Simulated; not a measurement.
## The CdS/CdSe superlattice along [001]: levels across the interface

How do the two sides of the CdS/CdSe superlattice along [001] line up? Spin–orbit coupling is left out of the bands throughout.

Main program and level: unnamed code; DFT, LDA, plane-wave PAW, scalar-relativistic; PAW set soft_1.

### Step 1. The starting structure

The cell holds 16 atoms: 8 Cd, 4 S and 4 Se. Cell: a = 4.342 Å, b = 4.342 Å, c = 23.270 Å, α = 90.0°, β = 90.0°, γ = 90.0°. It derives from CdS and CdSe. How the cell was made: superlattice; lower half CdS; upper half CdSe; 8 atomic planes a side; in-plane lattice 6.1405 Å as the cubic edge; in-plane lattice (Å): 6.1405. The structure's axis is c.

### Step 2. Relaxation

Atoms near a foreign or missing neighbour move off the ideal sites, so they are relaxed first.

Contents of input.yaml:

```yaml
crystal:
  lattice:
    - [4.3420191692, 0.0, 0.0]
    - [0.0, 4.3420191692, 0.0]
    - [0.0, 0.0, 23.2704915206]
  atoms:
    - { symbol: Cd, position: [0.0, 0.0, 0.0] }
    - { symbol: S, position: [0.5, 0.0, 0.0590308047] }
    - { symbol: Cd, position: [0.5, 0.5, 0.1180616094] }
    - { symbol: S, position: [0.0, 0.5, 0.1770924142] }
    - { symbol: Cd, position: [0.0, 0.0, 0.2361232189] }
    - { symbol: S, position: [0.5, 0.0, 0.2951540236] }
    - { symbol: Cd, position: [0.5, 0.5, 0.3541848283] }
    - { symbol: S, position: [0.0, 0.5, 0.4132156331] }
    - { symbol: Cd, position: [0.0, 0.0, 0.4722464378] }
    - { symbol: Se, position: [0.5, 0.0, 0.5382156331] }
    - { symbol: Cd, position: [0.5, 0.5, 0.6041848283] }
    - { symbol: Se, position: [0.0, 0.5, 0.6701540236] }
    - { symbol: Cd, position: [0.0, 0.0, 0.7361232189] }
    - { symbol: Se, position: [0.5, 0.0, 0.8020924142] }
    - { symbol: Cd, position: [0.5, 0.5, 0.8680616094] }
    - { symbol: Se, position: [0.0, 0.5, 0.9340308047] }
kpoints:
  mp_grid: { grid: [6, 6, 1] }
scf:
  occupations: { method: fermi_dirac, width: 0.02 }
  n_extra_bands: 16
hamiltonian:
  xc: lda
  pseudopotentials: { kind: paw, paw: { folder: soft_1 }, xc_functional: pbe }
output:
  forces: true
relax:
  f_tol: 0.03
  max_steps: 40
  cell: { fix: [a, b, angles] }
```

The run is started by

```sh
dft run input.yaml --threads 4 --pin off --max-ram 11264MiB --backend cpu --events-out ev --progress --plain --runs-dir out
```

Numbers of over 12 decimals in the logs are rounded to 6 here.

The program printed:

```text
scf.n_extra_bands = 16 over 124 filled bands (N_el = 248.0): the run solves 140 bands
Engine: dft, x86_64-unknown-linux-gnu
Pseudopotentials: kind: paw
Pseudopotential: Cd, paw, valence charge 20, recommended cutoff 420 eV (normal), soft_1/Cd.paw
Pseudopotential: S, paw, valence charge 6, recommended cutoff 420 eV (normal), soft_1/S.paw
Pseudopotential: Se, paw, valence charge 16, recommended cutoff 420 eV (normal), soft_1/Se.paw
Functional definition: SPW92
  exchange = slater_x
  correlation = pw_c
Crystal: 16 atoms, lattice volume = 438.722 Å³
Basis set: ecut = 420 eV, 8573 PW (Γ)
Bands: 140, of which v1, the nominal top of the filled ones, is band 124 counted from 1 (123 counted from 0)
Symmetry: 8 space group operations
Space group: P-4m2 (ITA 115), of the structure as read, at distance tolerance 7.6e-5 Å
k-points: 10 of 36
Non-local potential: Cd, projectors of the file, l = 0: 3, l = 1: 2, l = 2: 2, l = 3: 1
Non-local potential: S, projectors of the file, l = 0: 2, l = 1: 2, l = 2: 1
Non-local potential: Se, projectors of the file, l = 0: 2, l = 1: 2, l = 2: 3, l = 3: 1
PAW form: soft (Blöchl's): semilocal exchange-correlation on the pseudo side does not see the compensation charge
PAW frozen core: Cd, regenerated for the run's functional, and the local potential with it (the file was generated under x = pbe(κ = 0.804, μ = 0.219515), c = pbe(β = 0.066725))
PAW frozen core: S, regenerated for the run's functional, and the local potential with it (the file was generated under x = pbe(κ = 0.804, μ = 0.219515), c = pbe(β = 0.066725))
PAW frozen core: Se, regenerated for the run's functional, and the local potential with it (the file was generated under x = pbe(κ = 0.804, μ = 0.219515), c = pbe(β = 0.066725))
PAW one-centre angular grid: Cd, 590 points (default); XC on 64 Gauss nodes
PAW one-centre angular grid: S, 110 points (default); XC on 64 Gauss nodes
PAW one-centre angular grid: Se, 590 points (default); XC on 64 Gauss nodes
Initial density: superposition of atomic densities (chi_scale 0.1, normalization cell, long waves of neutral atoms (reshape's long-wave potential 2.93 eV rms, cloud 2.64 Å wide))
Initial wavefunctions: pseudopotential atomic-orbital guess
Functional: x = slater, c = lda
SCF iter   1: F=—  HF=-89966.183513 eV  |F-HF|=—  |Δ(HF+E_count)|=         —  Δρ=3.94e-2  dr2=7.36e0  ethr=3.10e-3  ⟨swp⟩=6.0  Hψ=5041  notcnv=0
preconditioner: auto → LDOS  [metal: Δε(μ)=0.032 eV  Ē_g=10.944 eV  σ=0.020 eV  W_gap=0.35  n_scr=122 (ndim 8)  ℏωp=21.3 eV  f_vac=0.134  D(μ)=1.73/eV (n_scr^D=6)  β→1.0]
SCF iter   2: F=—  HF=-89966.006706 eV  |F-HF|=—  |Δ(HF+E_count)|=   1.77e-1  Δρ=3.82e-2  dr2=6.57e0  ethr=2.97e-3  ⟨swp⟩=3.0  Hψ=3047  notcnv=0  defer=86
preconditioner: auto → Resta (q_TF=auto, 2.481 Å⁻¹)  ε∞=5.6  [insulator: Δε(μ)=0.479 eV  Ē_g=9.935 eV  σ=0.020 eV  W_gap=1.00  n_scr=122 (ndim 8)  ℏωp=21.3 eV  f_vac=0.171  D(μ)=0.00/eV (n_scr^D=0)  ε∞_Penn≈5.6  β→0.5]
SCF iter   3: F=—  HF=-89963.493439 eV  |F-HF|=—  |Δ(HF+E_count)|=    2.51e0  Δρ=6.51e-3  dr2=1.12e-1  ethr=2.65e-3  ⟨swp⟩=3.9  Hψ=3196  notcnv=0  defer=83
SCF iter   4: F=—  HF=-89963.459724 eV  |F-HF|=—  |Δ(HF+E_count)|=   3.37e-2  Δρ=1.22e-3  dr2=7.85e-3  ethr=4.52e-5  ⟨swp⟩=2.4  Hψ=2666  notcnv=0  defer=83
SCF iter   5: F=—  HF=-89963.458867 eV  |F-HF|=—  |Δ(HF+E_count)|=   8.57e-4  Δρ=3.41e-4  dr2=6.54e-4  ethr=3.17e-6  ⟨swp⟩=2.3  Hψ=2120  notcnv=0  defer=83
SCF iter   6: F=—  HF=-89963.458892 eV  |F-HF|=—  |Δ(HF+E_count)|=   2.54e-5  Δρ=1.23e-4  dr2=1.03e-4  ethr=2.64e-7  ⟨swp⟩=2.0  Hψ=2237  notcnv=0  defer=83
SCF iter   7: F=—  HF=-89963.458910 eV  |F-HF|=—  |Δ(HF+E_count)|=   1.76e-5  Δρ=4.50e-5  dr2=1.64e-5  ethr=4.14e-8  ⟨swp⟩=2.0  Hψ=2237  notcnv=0  defer=83
SCF iter   8: F=—  HF=-89963.458730 eV  |F-HF|=—  |Δ(HF+E_count)|=   1.80e-4  Δρ=1.62e-5  dr2=1.23e-6  ethr=6.62e-9  ⟨swp⟩=2.0  Hψ=2251  notcnv=0  defer=83
SCF iter   9: F=—  HF=-89963.458731 eV  |F-HF|=—  |Δ(HF+E_count)|=   6.54e-7  Δρ=4.68e-6  dr2=1.33e-7  ethr=4.97e-10  ⟨swp⟩=2.0  Hψ=1550  notcnv=0  defer=83
SCF iter  10: F=-89963.458731 eV  HF=-89963.458731 eV  |F-HF|=1.24e-8  |Δ(HF+E_count)|=   3.63e-8  Δρ=1.61e-6  dr2=2.23e-8  ethr=4.03e-11  ⟨swp⟩=4.3  Hψ=4690  notcnv=0
SCF 1 converged in 10 iterations: F = -89963.458731 eV  dr2 = 2.23e-8
  greatest PAW one-centre occupation: 1.001 electrons in one spin orbital (limit 2), on the Cd atom at site 12 (counted from 0), in its partial waves of l = 0
relax step   1: F+E_penalty+E_count = -89963.45873097 eV  Δ(F+E_penalty+E_count) = +0.000e0 eV  max|allowed force component| = 4.017e-2 eV/Å  Δτ_max = 0.0000 Å  P = -4.046 GPa  Ω = 438.722 Å³  fix = [a, b, alpha, beta, gamma]  reactions: a -4.419, b -4.419 GPa  (10 SCF iters, dr2 threshold 1.00e-7 eV, accepted)
Crystal: 16 atoms, lattice volume = 417.515 Å³
Basis set: ecut = 420 eV, 8211 PW (Γ)
Initial density: handed on by an earlier stage of this run
Initial wavefunctions: those handed on with the density
iter 1 solved again at ethr=4.29e-5 eV; its pass at ethr=3.10e-3 eV (dr2=1.06e-1 eV) is discarded
SCF iter   1: F=—  HF=-89963.740730 eV  |F-HF|=—  |Δ(HF+E_count)|=         —  Δρ=2.32e-3  dr2=1.07e-1  ethr=4.29e-5  ⟨swp⟩=3.3  Hψ=8452  notcnv=0
preconditioner: auto → Resta (q_TF=auto, 2.501 Å⁻¹)  ε∞=5.2  [insulator: Δε(μ)=0.442 eV  Ē_g=10.635 eV  σ=0.020 eV  W_gap=1.00  n_scr=120 (ndim 8)  ℏωp=21.8 eV  f_vac=0.148  D(μ)=0.00/eV (n_scr^D=0)  ε∞_Penn≈5.2]
SCF iter   2: F=—  HF=-89963.724845 eV  |F-HF|=—  |Δ(HF+E_count)|=   1.59e-2  Δρ=1.25e-3  dr2=1.53e-2  ethr=4.29e-5  ⟨swp⟩=3.6  Hψ=1888  notcnv=0  defer=3
SCF iter   3: F=—  HF=-89963.722778 eV  |F-HF|=—  |Δ(HF+E_count)|=   2.07e-3  Δρ=4.60e-4  dr2=1.23e-3  ethr=6.17e-6  ⟨swp⟩=2.7  Hψ=1814  notcnv=0  defer=27
SCF iter   4: F=—  HF=-89963.722579 eV  |F-HF|=—  |Δ(HF+E_count)|=   1.99e-4  Δρ=1.24e-4  dr2=1.29e-4  ethr=4.96e-7  ⟨swp⟩=2.0  Hψ=2469  notcnv=0  defer=27
SCF iter   5: F=—  HF=-89963.722531 eV  |F-HF|=—  |Δ(HF+E_count)|=   4.80e-5  Δρ=6.18e-5  dr2=1.92e-5  ethr=5.22e-8  ⟨swp⟩=2.0  Hψ=2263  notcnv=0  defer=27
SCF iter   6: F=—  HF=-89963.722533 eV  |F-HF|=—  |Δ(HF+E_count)|=   2.48e-6  Δρ=2.10e-5  dr2=4.84e-6  ethr=7.76e-9  ⟨swp⟩=2.0  Hψ=2423  notcnv=0  defer=27
SCF iter   7: F=-89963.722533 eV  HF=-89963.722533 eV  |F-HF|=3.06e-8  |Δ(HF+E_count)|=   4.35e-7  Δρ=5.48e-6  dr2=2.05e-7  ethr=6.45e-10  ⟨swp⟩=4.7  Hψ=5165  notcnv=0
SCF 2 converged in 7 iterations: F = -89963.722533 eV  dr2 = 2.05e-7
  greatest PAW one-centre occupation: 1.001 electrons in one spin orbital (limit 2), on the Cd atom at site 14 (counted from 0), in its partial waves of l = 0
relax step   2: F+E_penalty+E_count = -89963.72253290 eV  Δ(F+E_penalty+E_count) = -2.638e-1 eV  max|allowed force component| = 8.825e-2 eV/Å  Δτ_max = 0.0194 Å  P = -1.821 GPa  Ω = 417.515 Å³  energy of the carried Pulay correction = +2.679e-3 eV  fix = [a, b, alpha, beta, gamma]  reactions: a -2.421, b -2.421 GPa  (7 SCF iters, dr2 threshold 1.60e-6 eV, accepted)
Crystal: 16 atoms, lattice volume = 412.116 Å³
Basis set: ecut = 420 eV, 8033 PW (Γ)
iter 1 solved again at ethr=1.19e-5 eV; its pass at ethr=3.10e-3 eV (dr2=2.94e-2 eV) is discarded
SCF iter   1: F=—  HF=-89963.745263 eV  |F-HF|=—  |Δ(HF+E_count)|=         —  Δρ=3.30e-3  dr2=3.03e-2  ethr=1.19e-5  ⟨swp⟩=3.5  Hψ=7373  notcnv=0
preconditioner: auto → Resta (q_TF=auto, 2.507 Å⁻¹)  ε∞=5.2  [insulator: Δε(μ)=0.449 eV  Ē_g=10.680 eV  σ=0.020 eV  W_gap=1.00  n_scr=120 (ndim 8)  ℏωp=21.9 eV  f_vac=0.145  D(μ)=0.00/eV (n_scr^D=0)  ε∞_Penn≈5.2]
SCF iter   2: F=—  HF=-89963.737178 eV  |F-HF|=—  |Δ(HF+E_count)|=   8.09e-3  Δρ=1.46e-3  dr2=4.84e-3  ethr=1.19e-5  ⟨swp⟩=3.3  Hψ=2404  notcnv=0
SCF iter   3: F=—  HF=-89963.736106 eV  |F-HF|=—  |Δ(HF+E_count)|=   1.07e-3  Δρ=2.70e-4  dr2=1.78e-4  ethr=1.95e-6  ⟨swp⟩=2.5  Hψ=2536  notcnv=0
SCF iter   4: F=—  HF=-89963.736043 eV  |F-HF|=—  |Δ(HF+E_count)|=   6.28e-5  Δρ=1.02e-4  dr2=4.38e-5  ethr=7.20e-8  ⟨swp⟩=2.0  Hψ=2663  notcnv=0
SCF iter   5: F=—  HF=-89963.736022 eV  |F-HF|=—  |Δ(HF+E_count)|=   2.08e-5  Δρ=2.33e-5  dr2=4.18e-6  ethr=1.77e-8  ⟨swp⟩=2.0  Hψ=2352  notcnv=0
SCF iter   6: F=-89963.736022 eV  HF=-89963.736022 eV  |F-HF|=1.85e-7  |Δ(HF+E_count)|=   2.78e-7  Δρ=1.33e-5  dr2=9.09e-7  ethr=3.90e-10  ⟨swp⟩=5.0  Hψ=6070  notcnv=0
SCF 3 converged in 6 iterations: F = -89963.736022 eV  dr2 = 9.09e-7
relax step   3: F+E_penalty+E_count = -89963.73602191 eV  Δ(F+E_penalty+E_count) = -1.349e-2 eV  max|allowed force component| = 2.645e-2 eV/Å  Δτ_max = 0.0598 Å  P = -1.183 GPa  Ω = 412.116 Å³  energy of the carried Pulay correction = +3.383e-3 eV  fix = [a, b, alpha, beta, gamma]  reactions: a -1.796, b -1.796 GPa  (6 SCF iters, dr2 threshold 9.67e-7 eV, accepted)
Initial wavefunctions: pseudopotential atomic-orbital guess (no wavefunctions were taken with the density)
iter 1 solved again at ethr=2.97e-7 eV; its pass at ethr=3.10e-3 eV (dr2=7.36e-4 eV) is discarded
SCF iter   1: F=—  HF=-89963.733091 eV  |F-HF|=—  |Δ(HF+E_count)|=         —  Δρ=7.73e-5  dr2=4.36e-6  ethr=2.97e-7  ⟨swp⟩=4.5  Hψ=9287  notcnv=0
preconditioner: auto → Resta (q_TF=auto, 2.507 Å⁻¹)  ε∞=5.2  [insulator: Δε(μ)=0.446 eV  Ē_g=10.678 eV  σ=0.020 eV  W_gap=1.00  n_scr=120 (ndim 8)  ℏωp=21.9 eV  f_vac=0.146  D(μ)=0.00/eV (n_scr^D=0)  ε∞_Penn≈5.2]
SCF iter   2: F=—  HF=-89963.732952 eV  |F-HF|=—  |Δ(HF+E_count)|=   1.39e-4  Δρ=3.94e-5  dr2=1.52e-6  ethr=1.76e-9  ⟨swp⟩=2.5  Hψ=2644  notcnv=0
SCF iter   3: F=—  HF=-89963.732953 eV  |F-HF|=—  |Δ(HF+E_count)|=   6.64e-7  Δρ=1.18e-5  dr2=2.12e-7  ethr=6.11e-10  ⟨swp⟩=1.1  Hψ=1401  notcnv=0
SCF iter   4: F=—  HF=-89963.732953 eV  |F-HF|=—  |Δ(HF+E_count)|=   4.60e-8  Δρ=1.86e-6  dr2=2.43e-8  ethr=8.55e-11  ⟨swp⟩=2.3  Hψ=2527  notcnv=0
SCF iter   5: F=—  HF=-89963.732953 eV  |F-HF|=—  |Δ(HF+E_count)|=   7.47e-9  Δρ=1.02e-6  dr2=4.83e-9  ethr=9.78e-12  ⟨swp⟩=2.0  Hψ=2508  notcnv=0
SCF iter   6: F=—  HF=-89963.732953 eV  |F-HF|=—  |Δ(HF+E_count)|=  3.35e-10  Δρ=2.66e-7  dr2=3.31e-10  ethr=1.95e-12  ⟨swp⟩=2.0  Hψ=2560  notcnv=0
SCF iter   7: F=-89963.732953 eV  HF=-89963.732953 eV  |F-HF|=2.91e-11  |Δ(HF+E_count)|=  5.82e-11  Δρ=6.63e-8  dr2=1.83e-11  ethr=1.00e-12  ⟨swp⟩=5.0  Hψ=5173  notcnv=0
SCF 4 converged in 7 iterations: F = -89963.732953 eV  dr2 = 1.83e-11
relax step   4: F+E_penalty+E_count = -89963.73295261 eV  Δ(F+E_penalty+E_count) = +3.069e-3 eV  max|allowed force component| = 2.646e-2 eV/Å  Δτ_max = 0.0000 Å  P = -1.185 GPa  Ω = 412.116 Å³  fix = [a, b, alpha, beta, gamma]  reactions: a -1.796, b -1.796 GPa  stress off target by 3.78e-2 GPa on what of the cell is left free  SCF on the basis re-selected at this cell (its energy is not comparable with the rows above)  (7 SCF iters)
basis re-selected at this cell: Δ(F+E_penalty+E_count) = +3.069e-3 eV, ΔP = -0.001 GPa vs the last step (what re-selecting the basis moved, of the pressure what is left beyond the Pulay correction that the steps carried, after the strain that the cell walked since its last selection, with what the two solves' SCF thresholds leave and, on support functions, any second-order correction that the steps lacked; it is no measure of the basis error at this ecutwfc). The dense FFT grid was sized anew with the basis: this SCF ran on 30×30×150 points, the steps before it on 30×30×160, so part of this shift can come from that change (see relax.cell in the input reference). [rest of the remark cut]
SCF converged after 7 iterations
Free energy (F): -89963.732953 eV
Harris-Foulkes:  -89963.732953 eV  (|F-HF|=2.91e-11)
Internal energy: -89963.732952 eV  (E = F + TS)
E sigma→0 (E₀):  -89963.732952 eV
Entropy (-TS):   -0.000000 eV (-0.000 meV/atom)
Fermi energy:    7.573349 eV
--- Per-component energies (eV) ---
  E_band       = -5614.727100
  E_kinetic    = 4398.167800
  E_local      = -45015.652927  (includes V_loc(G=0)·N_el)
  E_nonlocal   = -241.825243
  E_hartree    = 21395.780304
  E_xc         = -1937.777020
  E_vxc        = -2263.784438  (∫ρ·V_xc dr)
  E_paw        = -42194.480878  (= ΣΔE_a)
  E_vpaw       = -5283.193887  (= ΣTr[D̂ρ^β])
  E_aug_tail   = 0.000874  (compensation charges beyond the density's cutoff)
  E_ewald      = -26383.560647
  E_core_change = 15.614786  (= ΣΔE_core)
  E_smearing   = -0.000000  (= −TS)
  E_closure    = 0.000000  (closes the sum)
  Σ components = -89963.732953   (vs F -89963.732953, Δ=0.00e0)
--- Forces (eV/Å), atoms counted from 1 ---
  atom   1  Cd     0.00000000     0.00000000    -0.02646199
  atom   2  S     -0.00000000    -0.00000000    -0.00665619
  atom   3  Cd     0.00000000     0.00000000     0.00640004
  atom   4  S     -0.00000000    -0.00000000     0.00478711
  atom   5  Cd     0.00000000     0.00000000     0.00000000
  atom   6  S     -0.00000000    -0.00000000    -0.00478711
  atom   7  Cd     0.00000000     0.00000000    -0.00640004
  atom   8  S     -0.00000000    -0.00000000     0.00665619
  atom   9  Cd     0.00000000     0.00000000     0.02646199
  atom  10  Se    -0.00000000    -0.00000000     0.00894341
  atom  11  Cd     0.00000000     0.00000000    -0.00927081
  atom  12  Se    -0.00000000    -0.00000000    -0.00628544
  atom  13  Cd     0.00000000     0.00000000     0.00000000
  atom  14  Se    -0.00000000    -0.00000000     0.00628544
  atom  15  Cd     0.00000000     0.00000000     0.00927081
  atom  16  Se    -0.00000000    -0.00000000    -0.00894341
  max |Σ_I F_I| component: 7.24e-16 eV/Å
--- Stress (GPa, compression-positive) ---
       -1.795772       0.000000      -0.000000
        0.000000      -1.795772      -0.000000
       -0.000000      -0.000000       0.037803
  P = ⅓ Tr σ = -1.1846 GPa (-11.846 kbar)
--- Relaxed structure (3 steps of the walk, 3 accepted, 1 SCFs on fresh bases) ---
  F+E_penalty+E_count = -89963.73295261 eV   max|allowed force component| = 2.646e-2 eV/Å   (the final SCF, on the basis selected at the relaxed cell)
  cell:  # Å, volume = 412.1164 Å³
    - [4.3420191692, 0.0, 0]
    - [0.0, 4.3420191692, 0.0]
    - [0, 0.0, 21.859306]
  atoms:
    - { symbol: Cd, position: [0, 0.0, 0.00173447] }
    - { symbol: S, position: [0.5, 0.0, 0.060570] }
    - { symbol: Cd, position: [0.5, 0.5, 0.119111] }
    - { symbol: S, position: [0, 0.5, 0.177581] }
    - { symbol: Cd, position: [0, 0.0, 0.236123] }
    - { symbol: S, position: [0.5, 0.0, 0.294665] }
    - { symbol: Cd, position: [0.5, 0.5, 0.353136] }
    - { symbol: S, position: [0, 0.5, 0.411676] }
    - { symbol: Cd, position: [0, 0.0, 0.470512] }
    - { symbol: Se, position: [0.5, 0.0, 0.536807] }
    - { symbol: Cd, position: [0.5, 0.5, 0.603233] }
    - { symbol: Se, position: [0, 0.5, 0.669714] }
    - { symbol: Cd, position: [0, 0.0, 0.736123] }
    - { symbol: Se, position: [0.5, 0.0, 0.802532] }
    - { symbol: Cd, position: [0.5, 0.5, 0.869014] }
    - { symbol: Se, position: [0, 0.5, 0.935440] }
```

Wall time 84 s (4 threads of Intel Xeon at 2.50GHz (Skylake/Cascade Lake), shared host); peak memory 1.6 GiB.

Step by step:

```csv
step,energy less that of the first step (eV),largest force component (eV/Å),pressure (GPa),volume (Å³)
1,0.0000,0.0402,-4.05,438.72
2,-0.2638,0.0883,-1.82,417.52
3,-0.2773,0.0264,-1.18,412.12
4*,-0.2742,0.0265,-1.18,412.12
```

Relaxation steps marked * repeat the geometry before them on a plane-wave basis chosen anew for their cell, so energy and pressure can jump there.

The run keeps the 8 symmetry operations that it works with, so distortions that break them were not tested.

```csv
cell as run,before,after,change
a (Å),4.342,4.342,+0.0 %
b (Å),4.342,4.342,+0.0 %
c (Å),23.270,21.859,-6.1 %
volume (Å³/atom),27.42,25.76,-6.1 %
```

The atoms that moved most (Å, as changes of fractional coordinates times the final cell):

```csv
atom,dx,dy,dz,length
Cd9,0.000,0.000,-0.038,0.038
Cd1,0.000,0.000,0.038,0.038
S8,0.000,0.000,-0.034,0.034
S2,0.000,0.000,0.034,0.034
Se10,0.000,0.000,-0.031,0.031
Se16,0.000,0.000,0.031,0.031
Cd3,0.000,0.000,0.023,0.023
Cd7,0.000,0.000,-0.023,0.023
```

This step gave:

| Property | Result |
| --- | --- |
| free energy | -89963.7330 eV |
| Fermi energy | 7.573 eV |
| gap by band count | 0.4457 eV |
| symmetry operations | 8 |
| pressure | -1.185 GPa |

The relaxation ends with a largest force component of 0.026 eV/Å.

(Continued in part 2 of 3.)

[Logs are printed without paths, hosts, clocks, repeated set-up lines and the standing remarks that a program may print on its own settings, such as how far it seeks lower states.]

[Hosts, paths, dates, database ids (printed as entryN), source tags and the programs' standing remarks are cut or masked in the printed files.]

[Maps of the electrostatic potential energy from the program leave out the sawtooth potential of an applied field or a dipole correction, so their vacuum need not be flat; work functions include it.]
